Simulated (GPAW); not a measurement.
# Bilayer T-PtS2: surface electronic structure, part 3 of 4

How far below the vacuum do the levels of bilayer T-PtS2 lie, and where along the normal do they sit? Spin–orbit coupling is left out of the bands unless a step names it.

GPAW 26.7.0; DFT, PBEsol, PAW datasets of GPAW, plane waves, scalar-relativistic.

So far, gap on the k-mesh (eV): step 2 (the crystal that the slab is cut from) 0.829.

## Step 4: Bands by layer

The main run: bands along the zone's path, each state's share in the top and middle regions, the DOS and the planar potential.

Input file run.py:

```python
import json
import numpy as np
from ase import Atoms
from ase.parallel import paropen
from gpaw import GPAW, PW, FermiDirac, Mixer, MixerDif, setup_paths

setup_paths.insert(0, '.')
atoms = Atoms(['S', 'Pt', 'S', 'S', 'Pt', 'S'],
              cell=[[3.5432, 0.0, 0.0], [-1.7716, 3.068501, 0.0], [0.0, 0.0, 22.326415]],
              scaled_positions=[[0.333332, 0.666664, 0.667299], [0.0, 0.0, 0.612536], [0.666668, 0.333337, 0.558493], [0.333332, 0.666663, 0.441507], [-0.0, -0.0, 0.387464], [0.666668, 0.333336, 0.332701]],
              pbc=(True, True, True))
params = dict(mode=PW(420),
              xc='PBEsol',
              kpts={'size': (12, 12, 1), 'gamma': True},
              occupations=FermiDirac(0.02),
              nbands=-8,
              maxiter=200,
              txt='gs.txt',
              mixer=Mixer(0.05, 8, 80))
atoms.calc = calc = GPAW(**params)
atoms.get_potential_energy()
ef = calc.get_fermi_level()
nk, ns = len(calc.get_ibz_k_points()), calc.get_number_of_spins()
out = dict(free=atoms.get_potential_energy(force_consistent=True), ef=ef, nel=calc.get_number_of_electrons(), cell=atoms.cell[:], frac=atoms.get_scaled_positions(wrap=False),
           eig=[[calc.get_eigenvalues(k, s) for k in range(nk)] for s in range(ns)], forces=atoms.get_forces(apply_constraint=False))
out['v'] = calc.get_electrostatic_potential().mean(axis=(0, 1))
out['site_potential'] = calc.get_atomic_electrostatic_potentials()
dos = calc.dos(shift_fermi_level=False)
e = ef + np.arange(-30, 12, 0.05)
out['e'], out['dos'] = e - ef, dos.raw_dos(e, width=0.12)
kpts = [[0.333333, 0.333333, 0.0], [0.316667, 0.316667, 0.0], [0.3, 0.3, 0.0], [0.283333, 0.283333, 0.0], ..., [0.35, 0.3, 0.0]]  # list cut here
bands = calc.fixed_density(kpts=kpts, symmetry='off', txt='bands.txt', convergence={'bands': -2})
out['band_e'] = [[bands.get_eigenvalues(k, s) for k in range(len(kpts))] for s in range(ns)]
bands.write('bands.gpw', mode='all')
with paropen('out.json', 'w') as f:
    json.dump(out, f, default=lambda a: a.tolist())
```

Command:

```
$ gpaw-setup -f PBEsol S > setup.log
$ gpaw-setup -f PBEsol Pt > setup.log
$ OMP_NUM_THREADS=1 mpirun -n 4 gpaw python run.py > run.log
```

Numbers of over 12 decimals in the logs are rounded to 6 here.

Output:

```text
__  _  _
 | _ |_)|_||  |
 |__||  | ||/\| - 26.7.0

units:  Angstrom and eV
cores:  4
OpenMP: True

Versions:

Paths:

Git-hashes:

OMP_NUM_THREADS: 1

Environment variables:
  GPAW_CPUPY:          False
  GPAW_DEBUG:          False
  GPAW_MPI_BACKEND:    cgpaw
  GPAW_MPI_OPTIONS:    None
  GPAW_NO_C_EXTENSION: False
  GPAW_NO_GPU_MPI:     False
  GPAW_TRACE:          False
  GPAW_USE_GPUS:       False

Input parameters:
  mode=PW(ecut=420.0),
  kpts=MonkhorstPack(size=(12, 12, 1), gamma=True),
  maxiter=200,
  mixer=Pulay(name='pulay', nmaxold=8, beta=0.05, weight=80, sigma=0.015, g_ss=None),
  nbands=-8,
  occupations=Occupations(name='fermi-dirac', width=0.02, fixmagmom=False),
  xc=XC(name='PBEsol')

Diagonalizing LCAO Hamiltonian
Converting LCAO to pw mode

         S

       Pt   S

         S

       Pt
            S

Atoms  # Å, Bohr magnetons
|   | symbol |        x |        y |         z |    initial magnetic moments |
|---|--------|----------|----------|-----------|-----------------------------|
| 0 |      S | 0.000000 | 2.045659 | 14.898394 | ( 0.0000,  0.0000,  0.0000) |
| 1 |     Pt | 0.000000 | 0.000000 | 13.675733 | ( 0.0000,  0.0000,  0.0000) |
| 2 |      S | 1.771598 | 1.022845 | 12.469146 | ( 0.0000,  0.0000,  0.0000) |
| 3 |      S | 0.000002 | 2.045656 |  9.857269 | ( 0.0000,  0.0000,  0.0000) |
| 4 |     Pt | 0.000000 | 0.000000 |  8.650682 | ( 0.0000,  0.0000,  0.0000) |
| 5 |      S | 1.771600 | 1.022842 |  7.428021 | ( 0.0000,  0.0000,  0.0000) |

Unit cell  # Å
| periodic |         x |        y |         z |   lengths |     angles |
|----------|-----------|----------|-----------|-----------|------------|
|      yes |  3.543200 | 0.000000 |  0.000000 |  3.543200 |  90.000000 |
|      yes | -1.771600 | 3.068501 |  0.000000 |  3.543200 |  90.000000 |
|      yes |  0.000000 | 0.000000 | 22.326415 | 22.326415 | 120.000002 |

Number of symmetries: 2
Symmetry operations  # r_c * U_cc + t_c -> r_c
|   | kind |            matrix            |
|---|------|------------------------------|
| 0 |  E   |  1, 0, 0,  0, 1, 0,  0, 0, 1 |
| 1 |  i   | -1, 0, 0,  0,-1, 0,  0, 0,-1 |

BZ-sampling:
  Number of BZ points: 144
  Number of IBZ points: 74

  Monkhorst-Pack size: [12, 12, 1]
  Monkhorst-Pack shift: [0.041667, 0.041667, 0.0]

K-points  # in reciprocal-cell coordinates
|     |                                coordinates |     weight |
|-----|--------------------------------------------|------------|
|   0 | ( -0.00000000,  -0.00000000,   0.00000000) | 0.00694444 |
|   1 | ( -0.00000000,   0.08333333,   0.00000000) | 0.01388889 |
|   2 | ( -0.00000000,   0.16666667,   0.00000000) | 0.01388889 |
|   3 | ( -0.00000000,   0.25000000,   0.00000000) | 0.01388889 |
|   4 | ( -0.00000000,   0.33333333,   0.00000000) | 0.01388889 |
|   5 | ( -0.00000000,   0.41666667,   0.00000000) | 0.01388889 |
|   6 | ( -0.00000000,   0.50000000,   0.00000000) | 0.00694444 |
|   7 | (  0.08333333,  -0.41666667,   0.00000000) | 0.01388889 |
|   8 | (  0.08333333,  -0.33333333,   0.00000000) | 0.01388889 |
|   9 | (  0.08333333,  -0.25000000,   0.00000000) | 0.01388889 |
| ... |                                            |            |
|  73 | (  0.50000000,   0.50000000,   0.00000000) | 0.00694444 |

Plane wave coefficients: 4778
Cutoff: 420.0 eV

Spin-components: 1 (collinear spins)
Bands:           36
Projectors:      32
Spin-degeneracy: 2
Datatype:        complex128

  Storage: CPU
  Wave functions: 199_863_936 bytes (49_965_984 per core)
  Projectors: 144_346_176 bytes (36_086_544 per core)

Parallelization:
  kpt:    4
  domain: 1
  band:   1

Density:
  Valence electrons: 56.0
  Components: 1
  Grid points: [ 18  18 108]
  Charge: 0.0  # |e|

Potential:
  Grid points: [ 18  18 108]

species:
  S:
    name:    Sulfur
    Z:       16.0
    valence: 6
    core:    10
    charge:  0.0  # [|e|]
    compensation charges:
      type: gauss
      rc: 0.24  # [Å]
      lmax: 2
    cutoffs:
      filter: 1.77  # [Å]
      core: 1.66  # [Å]
    projectors
    | kind |    occ | energy [eV] | rcut [Å] |
    |------|--------|-------------|----------|
    |   3s |  2.000 |     -17.192 |    0.974 |
    |   3p |  4.000 |      -6.978 |    0.979 |
    |    s |        |      10.020 |    0.974 |
    |    p |        |      20.234 |    0.979 |
    |    d |        |       0.000 |    0.900 |

    Using partial waves for S as LCAO basis

  Pt:
    name:    Platinum
    Z:       78.0
    valence: 16
    core:    62
    charge:  0.0  # [|e|]
    compensation charges:
      type: gauss
      rc: 0.41  # [Å]
      lmax: 2
    cutoffs:
      filter: 2.26  # [Å]
      core: 2.26  # [Å]
    projectors
    | kind |    occ | energy [eV] | rcut [Å] |
    |------|--------|-------------|----------|
    |   6s |  1.000 |      -5.666 |    1.307 |
    |   5p |  6.000 |     -56.073 |    1.371 |
    |   6p |  0.000 |      -0.783 |    1.371 |
    |   5d |  9.000 |      -6.179 |    1.307 |
    |    s |        |      21.545 |    1.307 |
    |    d |        |      21.032 |    1.307 |

    Using partial waves for Pt as LCAO basis

Reference energy: -1043831.979321  # eV

eigensolver:
  PPCG
  Converge bands: occupied
  niter=2

density mixing:
  Pulay-Mixer
  Linear mixing parameters: 0.05
  Old densities: 8
  Fourier metric: weight=80, sigma=0.015

occupation numbers:
  Fermi-Dirac:
    width: 0.0200  # eV

poisson solver:
  ecut: 3360.0  # eV

xc functional:
  name: PBEsol with 2 nearest neighbor stencil

Initialization done in: 2.789 s

convergence criteria:
- Maximum [total energy] change in last 3 cyles: 0.0005 eV / valence electron
- Maximum integral of absolute [dens]ity change: 0.0001 electrons / valence electron
- Maximum integral of absolute [eigenst]ate change: 4e-08 eV^2 / valence electron
maximum number of iterations: 200

SCF iterations
|iter     |     time |      energy | eigst |  dens |
|---------|----------|-------------|-------|-------|
|iter:   1|       0s |  -37.230410 | +0.34 |       |
|iter:   2|       3s |  -36.318189 | -1.18 | -1.07 |
|iter:   3|       6s |  -34.584495 | -0.83 | -1.14 |
|iter:   4|       9s |  -34.530174 | -2.27 | -1.46 |
|iter:   5|      12s |  -34.388844 | -2.43 | -1.49 |
|iter:   6|      15s |  -34.374442 | -2.94 | -1.83 |
|iter:   7|      18s |  -34.369090c| -2.90 | -2.08 |
|iter:   8|      21s |  -34.350920c| -2.66 | -2.22 |
|iter:   9|      24s |  -34.350830c| -4.27 | -2.84 |
|iter:  10|      27s |  -34.351183c| -4.56 | -2.98 |
|iter:  11|      30s |  -34.350869c| -4.37 | -2.96 |
|iter:  12|      33s |  -34.350917c| -5.29 | -3.60 |
|iter:  13|      36s |  -34.350919c| -5.14 | -3.63 |
|iter:  14|      39s |  -34.350919c| -6.11 | -4.50c|
|iter:  15|      42s |  -34.350920c| -6.41 | -4.55c|
|iter:  16|      45s |  -34.350920c| -7.07 | -4.59c|
|iter:  17|      48s |  -34.350921c| -7.05 | -4.66c|
|iter:  18|      51s |  -34.350921c| -7.40c| -4.85c|

Converged in 18 steps
SCF loop duration: 52.971 s (2.943 s/step)
Energy contributions relative to reference atoms: (reference = -1043831.979321)

Energy contributions:
  Kinetic:          -2.241779
  Coulomb:          -3.454751
  Zero:             -0.857922
  External:          0.000000
  Xc:              -27.796470
  Entropy:          -0.000000
  Spinorbit:         0.000000
  ----------------------------
  Free energy:     -34.350921
  Extrapolated:    -34.350921

dipole moment: (-12.294752, -21.295133, 0.000016)  # |e|*Ang

Fermi level: 0.605
Eigenvalues  # (at kpt = [-0.000, -0.000, 0.000])
| band index |      eig [eV] | occ [0-2] |
|------------|---------------|-----------|
|          0 |       -53.517 |     2.000 |
|        ... |               |           |
|         20 |        -2.023 |     2.000 |
|         21 |        -1.360 |     2.000 |
|         22 |        -1.360 |     2.000 |
|         23 |        -0.949 |     2.000 |
|         24 |        -0.949 |     2.000 |
|         25 |        -0.817 |     2.000 |
|         26 |        -0.817 |     2.000 |
|         27 |        -0.212 |     2.000 |
|         28 |         2.527 |     0.000 |
|         29 |         2.527 |     0.000 |
|         30 |         2.823 |     0.000 |
|         31 |         2.823 |     0.000 |
|         32 |         4.877 |     0.000 |
|         33 |         5.037 |     0.000 |
|         34 |         5.470 |     0.000 |
|         35 |         5.492 |     0.000 |

Gap: 0.877 eV
Transition (v -> c):
  (s=0, k=23, n=27, [0.17, -0.08, 0.00]) -> (s=0, k=33, n=28, [0.25, -0.25, 0.00])
Direct/indirect transitions are different
Direct gap: 1.361 eV
Transition at: (s=0, k=36, n=27, [0.25, -0.00, 0.00])

Forces  # eV/Ang
|        x |        y |        z |
|----------|----------|----------|
|  0.00000 | -0.00002 | -0.00819 |  # S    0
| -0.00002 |  0.00003 | -0.01374 |  # Pt   1
|  0.00002 |  0.00001 | -0.00982 |  # S    2
| -0.00002 | -0.00001 |  0.00982 |  # S    3
|  0.00002 | -0.00003 |  0.01374 |  # Pt   4
| -0.00000 |  0.00002 |  0.00819 |  # S    5

Force computation time: 0.270  # s

timing:  # [seconds]
  Total:  101.029  # ━━━━━━━━━━━━━━━━━━━━━━━━━━━━━━━━━━━━━━━━━━━━━━━━━━━━━━━━
  Init:     2.506  # ━╸
  SCF:     52.971  # ━━━━━━━━━━━━━━━━━━━━━━━━━━━━━╸
  Forces:   0.270  #

Max RSS: 374.621  # MiB
```

The job ended after 1.7 min (4 MPI ranks of Intel Xeon 6975P-C (Granite Rapids), shared host).

Numbers from this step:

* Fermi energy: 0.6047 eV
* gap on the k-mesh: 0.8765 eV
* ionisation potential, upper face: 5.661 eV
* upper vacuum level less the lowest empty level (Kohn–Sham affinity): 4.785 eV
* ionisation potential, lower face: 5.661 eV

A(k,E), total over k along the path and E. Zero: valence-band maximum.

Ten even steps from '_' (0.08 eV⁻¹) to '@' (6.42 eV⁻¹), each cell a mean:
```
____________________..::--::..________....::::::..__________
____________________________________________________________
____________________________________________________________
______________________......________________________________
__________________::--++**++==::::....::::--------::....____
----------::::--======::..::--==------==============--------
----------==++==--::..________::--::::::::..______..--==----
..................______________....::..______________......
________________......______......__________________________
________....::::::::::::::::::::::::....____________________
....::::::--==++****************##**==::::..________........
++==--::::==++++==----++**++------++##**--::::..::----==++++
::--====++==::....::==------==--......==**++----========--::
::::--++==::::::----..........::----::::==**%%%%**==--::::::
++****==----::::..................::::----==##@@@@####****++
==--........__....--++******++==::::::::--==::::::==--::--==
##**++==------++**++--::..::--==++==------::::::--==++****##
::::==++****++==::..__________..::----------======++++--::::
..::--========--::::..........::::--====----------::--==::..
##**++====++++++==--------------==++****++====--------==**##
++++++++++======**##%%%%%%%%%%##**++====--............--++++
__......______..........................::--::::::----::..__
```
Columns: k along the path (Å⁻¹) from 0 to 2.80; rows upwards: E (eV) from -7.24 to 4.93.

A(k,E), top over k along the path and E. Zero: valence-band maximum.

Values in eV⁻¹, 12 rows by 16 columns, each cell a mean:
```
0.03 0.03 0.04 0.03 0.05 0.16 0.38 0.27 0.08 0.07 0.19 0.33 0.35 0.16 0.05 0.03
0.04 0.04 0.04 0.04 0.05 0.08 0.15 0.11 0.06 0.05 0.07 0.08 0.09 0.07 0.05 0.04
0.25 0.31 0.30 0.22 0.31 0.66 0.85 0.79 0.48 0.38 0.47 0.67 0.77 0.62 0.35 0.26
0.78 0.71 0.74 0.82 0.72 0.38 0.12 0.22 0.55 0.59 0.57 0.42 0.31 0.48 0.73 0.79
0.18 0.19 0.18 0.20 0.27 0.24 0.14 0.19 0.26 0.26 0.16 0.08 0.06 0.07 0.11 0.17
0.26 0.40 0.53 0.79 1.04 0.98 0.95 0.96 1.05 0.92 0.43 0.18 0.09 0.12 0.21 0.24
1.05 0.81 0.87 0.90 0.60 0.79 1.01 0.93 0.62 0.78 1.18 0.83 0.52 0.83 0.99 1.07
0.68 1.15 1.05 0.64 0.55 0.38 0.30 0.31 0.50 0.57 0.73 1.46 2.17 1.51 0.99 0.66
1.12 0.58 0.34 0.31 0.64 1.13 1.22 1.19 0.92 0.67 0.75 0.84 0.67 0.95 0.93 1.15
0.88 1.10 1.20 1.18 0.82 0.31 0.22 0.25 0.53 0.79 0.76 0.85 0.96 1.03 1.12 0.87
1.15 1.07 1.16 1.26 1.08 0.82 0.68 0.73 0.97 1.23 1.18 0.88 0.71 0.66 0.81 1.13
0.59 0.63 0.54 0.51 0.74 1.07 1.24 1.17 0.90 0.61 0.58 0.56 0.40 0.49 0.63 0.60
```
Columns: k along the path (Å⁻¹) from 0 to 2.80; rows upwards: E (eV) from -7.24 to 4.93.

A(k,E), middle over k along the path and E. Zero: valence-band maximum.

Values in eV⁻¹, 12 rows by 16 columns, each cell a mean:
```
0.04 0.03 0.03 0.03 0.03 0.12 0.40 0.24 0.05 0.07 0.19 0.31 0.32 0.15 0.05 0.04
0.04 0.05 0.05 0.04 0.05 0.10 0.21 0.15 0.08 0.07 0.08 0.10 0.11 0.08 0.05 0.04
0.31 0.35 0.31 0.26 0.44 0.96 1.26 1.16 0.69 0.55 0.64 0.83 0.93 0.72 0.40 0.32
0.87 0.84 0.93 1.05 0.97 0.52 0.17 0.30 0.76 0.73 0.62 0.47 0.37 0.59 0.87 0.88
0.18 0.20 0.20 0.24 0.37 0.39 0.23 0.32 0.38 0.29 0.17 0.08 0.07 0.08 0.12 0.17
0.20 0.36 0.53 0.80 1.08 1.19 1.41 1.28 1.15 0.98 0.48 0.22 0.10 0.13 0.22 0.19
0.85 0.72 0.89 1.04 0.75 0.94 1.06 1.06 0.76 0.95 1.25 0.79 0.57 0.74 0.82 0.87
0.75 0.97 0.79 0.56 0.67 0.52 0.36 0.41 0.66 0.66 0.75 1.29 1.58 1.06 0.88 0.73
0.92 0.45 0.31 0.31 0.56 0.76 0.70 0.73 0.67 0.51 0.59 0.72 0.63 0.94 0.81 0.95
0.75 1.02 1.19 1.16 0.72 0.23 0.15 0.17 0.45 0.76 0.69 0.75 0.87 0.98 1.03 0.74
1.12 1.03 1.03 1.01 0.81 0.61 0.50 0.54 0.72 0.99 1.14 0.98 0.84 0.76 0.87 1.12
0.75 0.75 0.64 0.52 0.63 0.81 0.89 0.86 0.71 0.55 0.57 0.58 0.42 0.52 0.70 0.75
```
Columns: k along the path (Å⁻¹) from 0 to 2.80; rows upwards: E (eV) from -7.24 to 4.93.

[end of part 3 of 4]

[Logs are printed without paths, hosts, clocks, repeated set-up lines and the standing remarks that a program may print on its own settings, such as how far it seeks lower states.]

[Hosts, paths, dates, database ids (printed as entryN), source tags and the programs' standing remarks are cut or masked in the printed files.]

[Maps of the electrostatic potential energy from the unnamed code leave out the sawtooth potential of an applied field or a dipole correction, so their vacuum need not be flat; work functions include it.]
